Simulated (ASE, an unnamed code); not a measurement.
**Void in ZrH (64 atoms), the geometry as built**

P4_2/mmc (COD entry) ZrH (cell 3.243, 3.243, 4.948, 90, 90, 90), 3 x 3 x 2 conventional cells, the 4 Zr, 4 H nearest the centre removed; not relaxed, displaced by a Gaussian of 0.02 Å.

This is the geometry as built. Method: Kohn-Sham DFT, PBE, PAW (set soft_2), plane waves (unnamed code); cutoff 420 eV, k-mesh 2×2×2, fermi-dirac smearing of 0.025 eV.

Cell vectors (Å):

```
9.728 0.000 0.000
0.000 9.728 0.000
0.000 0.000 9.896
```

Positions (Å):

```
1 Zr 0.004 1.579 9.891
2 Zr 1.639 9.726 2.487
3 H 0.002 0.003 3.706
4 H 0.019 9.724 1.241
5 Zr 9.728 1.589 4.975
6 Zr 1.600 0.035 7.427
7 H 9.703 0.003 8.659
8 H 0.024 9.693 6.220
9 Zr 0.012 4.896 0.020
10 Zr 1.583 3.249 2.487
11 H 0.031 3.267 3.687
12 H 9.719 3.223 1.250
13 Zr 9.701 4.884 4.979
14 Zr 1.627 3.234 7.413
15 H 9.725 3.300 8.634
16 H 0.028 3.246 6.184
17 Zr 9.710 8.092 9.873
18 Zr 1.594 6.471 2.483
19 H 9.720 6.490 3.719
20 H 9.709 6.473 1.214
21 Zr 9.697 8.103 4.936
22 Zr 1.625 6.496 7.467
23 H 0.004 6.516 8.640
24 H 9.724 6.502 6.190
25 Zr 3.251 1.627 0.006
26 Zr 4.882 0.004 2.464
27 H 3.248 0.004 3.694
28 H 3.218 0.020 1.250
29 Zr 3.267 1.621 4.954
30 Zr 4.871 0.001 7.430
31 H 3.227 9.721 8.679
32 H 3.264 0.007 6.158
33 Zr 3.242 4.829 9.877
34 Zr 4.815 3.221 2.449
35 H 3.263 3.247 3.735
36 H 3.243 3.222 1.208
37 Zr 4.880 3.254 7.432
38 H 3.251 3.206 8.668
39 H 3.199 3.240 6.190
40 Zr 3.227 8.097 9.885
41 H 3.228 6.452 3.697
42 H 3.224 6.493 1.261
43 Zr 3.239 8.077 4.976
44 H 3.264 6.450 8.649
45 Zr 6.455 1.579 0.020
46 Zr 8.068 0.007 2.515
47 H 6.504 9.718 3.713
48 H 6.486 9.712 1.217
49 Zr 6.515 1.622 4.948
50 Zr 8.131 0.028 7.431
51 H 6.470 9.710 8.648
52 H 6.496 0.015 6.193
53 Zr 6.499 4.864 9.894
54 Zr 8.120 3.262 2.464
55 H 6.501 3.249 3.688
56 H 6.467 3.242 1.257
57 Zr 8.115 3.230 7.422
58 H 6.491 3.255 8.686
59 Zr 6.442 8.114 0.008
60 Zr 8.098 6.501 2.453
61 H 6.476 6.463 1.240
62 Zr 6.485 8.100 4.986
63 Zr 8.091 6.466 7.441
64 H 6.488 6.508 8.664
```

Predict the forces and charges.

Columns: atom, q, fx, fy, fz (forces in eV/Å, q the Löwdin charge in e).

```
1 0.28 -0.068 0.704 0.160
2 0.27 -0.248 -0.026 -0.081
3 -0.17 -0.047 -0.029 -0.004
4 -0.18 -0.164 -0.092 0.057
5 0.25 0.029 0.592 -0.203
6 0.26 0.664 -0.343 0.024
7 -0.16 0.151 -0.100 0.026
8 -0.17 -0.160 0.076 -0.189
9 0.27 -0.102 -0.649 -0.255
10 0.26 0.748 -0.189 0.086
11 -0.17 -0.283 -0.125 0.442
12 -0.17 0.054 0.022 -0.275
13 0.21 -0.147 -0.247 -0.130
14 0.25 0.202 0.008 0.063
15 -0.18 -0.022 -0.276 0.299
16 -0.17 -0.142 -0.033 -0.097
17 0.29 -0.055 0.343 0.319
18 0.30 1.664 0.270 0.306
19 -0.17 -0.136 -0.041 0.005
20 -0.16 -0.173 0.258 0.231
21 0.26 -0.034 -0.235 0.157
22 0.28 0.457 0.085 0.193
23 -0.15 -0.101 -0.176 -0.160
24 -0.18 0.034 0.004 0.124
25 0.27 -0.029 -0.394 -0.127
26 0.28 -0.193 -0.209 0.176
27 -0.17 0.102 -0.313 0.275
28 -0.17 0.167 -0.177 -0.029
29 0.30 -0.061 0.850 0.018
30 0.25 -0.230 -0.017 -0.200
31 -0.18 0.039 0.096 -0.196
32 -0.18 -0.131 -0.090 0.232
33 0.20 -0.322 0.886 0.130
34 0.38 0.549 -0.163 0.672
35 -0.20 -0.130 0.201 -0.152
36 -0.17 -0.232 0.127 0.201
37 0.33 -0.246 -0.140 -0.484
38 -0.17 0.006 0.100 -0.149
39 -0.20 0.454 0.162 0.029
40 0.26 -0.494 -0.695 0.136
41 -0.25 -0.035 0.209 0.198
42 -0.20 0.124 -0.181 -0.219
43 0.26 -0.553 -0.437 -0.935
44 -0.20 0.082 0.068 0.050
45 0.30 0.131 0.526 -0.096
46 0.26 0.532 -0.219 -0.438
47 -0.16 -0.294 -0.194 0.333
48 -0.17 0.038 0.023 0.255
49 0.27 -0.027 0.935 -0.218
50 0.25 -0.565 -0.244 -0.094
51 -0.17 0.162 0.048 0.003
52 -0.16 -0.019 -0.249 -0.121
53 0.20 0.312 0.505 0.034
54 0.25 -0.572 -0.144 0.285
55 -0.21 -0.311 0.064 -0.019
56 -0.18 0.090 -0.010 -0.086
57 0.22 -0.078 0.006 -0.214
58 -0.18 0.035 -0.190 -0.148
59 0.24 0.610 -0.961 -0.070
60 0.28 -0.615 0.077 -0.336
61 -0.20 -0.132 0.080 -0.021
62 0.20 0.395 0.349 -0.019
63 0.26 -0.548 0.084 0.184
64 -0.20 -0.133 -0.170 0.060
```

The main run has no spin polarisation, so any moments at edges, vacancies or dangling bonds can't form in it. The Löwdin charges lack the electrons that the projection spills, 0.042 e an atom on average.

The r.m.s. force component is 0.319 eV/Å; the longest force, 1.71 eV/Å, acts on Zr18.

Run time: 78 s on 4 threads of AMD EPYC 7R43 (Zen 3), shared host (unnamed code, SCF and DOS, PBE, ZrH, 64 atoms, k-mesh 2×2×2, cutoff 420 eV).

[Logs are printed without paths, hosts, clocks, repeated set-up lines and the standing remarks that a program may print on its own settings, such as how far it seeks lower states.]

[Hosts, paths, dates, database ids (printed as entryN), source tags and the programs' standing remarks are cut or masked in the printed files.]
